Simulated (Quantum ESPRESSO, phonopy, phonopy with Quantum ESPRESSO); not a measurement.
Entries from a set of simulations; values are calculated unless marked as measured.

Grüneisen parameters and expansion of SrO (Fm-3m). The structure is cubic, space group Fm-3m (No. 225). Conventional cell: a = 5.061 Å, b = 5.061 Å, c = 5.061 Å, α = 90.00°, β = 90.00°, γ = 90.00°. Nearest to Sr lie 6 O at 2.53 Å. O has 6 Sr at 2.53 Å nearest. Farther neighbours and most contacts between anions are not listed. The calculation used DFT LDA, scalar-relativistic, plane waves, PseudoDojo norm-conserving pseudopotentials in Quantum ESPRESSO 7.5, phonopy with Quantum ESPRESSO 4.10.0 / 7.5 and phonopy 4.10.0, with cutoff 84 Ry, 6×6×6 k-mesh, fixed occupations, 2×2×2 supercell, supercell k mesh 3×3×3, displacement 0.02 Å in one of its runs. The volume expansion coefficient at 300 K is 38.05 1e-6/K, the isothermal bulk modulus at 300 K is 96.77 GPa and the C_P at 300 K is 22.86 J/mol-atom/K. The Grüneisen parameter at 300 K is 1.624 and the mean mode Grüneisen parameter at 300 K is 1.56. Near room temperature SrO expands by 38.0 × 10⁻⁶/K in volume by LDA, with C_P = 22.9 J/(mol K) per mole of atoms and B_T = 96.8 GPa. The q-mesh is coarse, and the expansion can converge slowly with it. The database entry behind the starting cell differs from later determinations by our own check (about 0.5 % short).

```xyz
2
Lattice="0.0000 2.5304 2.5304 2.5304 0.0000 2.5304 2.5304 2.5304 0.0000" Properties=species:S:1:pos:R:3 pbc="T T T"
Sr    2.5304    2.5304    2.5304
O     0.0000    0.0000    0.0000
```

Measured cost of this study's runs, whether or not they are used above (LDA, SrO, cutoff 84 Ry), on shared hosts:

| program | run | atoms | k-mesh | supercell | hardware | runs | wall time |
| --- | --- | --- | --- | --- | --- | --- | --- |
| Quantum ESPRESSO's pw.x | SCF | 2 | 6×6×6 | – | 4 MPI ranks of AMD EPYC 7R43 (Zen 3) | 1 | 4.5 s |
| Quantum ESPRESSO's pw.x | cell relaxation | 2 | 8×8×8 | – | 4 MPI ranks of AMD EPYC 7R43 (Zen 3) | 1 | 33 s |
| Quantum ESPRESSO's pw.x | SCF | 2 | 8×8×8 | – | 4 MPI ranks of AMD EPYC 7R43 (Zen 3) | 6 | 5.7 to 7.9 s each |
| Quantum ESPRESSO's ph.x | phonons by linear response | 2 | 8×8×8 | – | 4 MPI ranks of AMD EPYC 7R43 (Zen 3) | 6 | 60 s to 1.7 min each |
| Quantum ESPRESSO's pw.x | SCF | 16 in the unit cell | 3×3×3 | 2×2×2 | 2 MPI ranks of AMD EPYC 7R43 (Zen 3) | 7 | 3.3 to 3.7 min each |

Each time is that of one step. Some steps read the files of earlier runs, which need not all be listed here.

[Logs are printed without paths, hosts, clocks, repeated set-up lines and the standing remarks that a program may print on its own settings, such as how far it seeks lower states.]

[Hosts, paths, dates, database ids (printed as entryN), source tags and the programs' standing remarks are cut or masked in the printed files.]

[A step with changed settings may run another functional than the one named; its input shows which.]
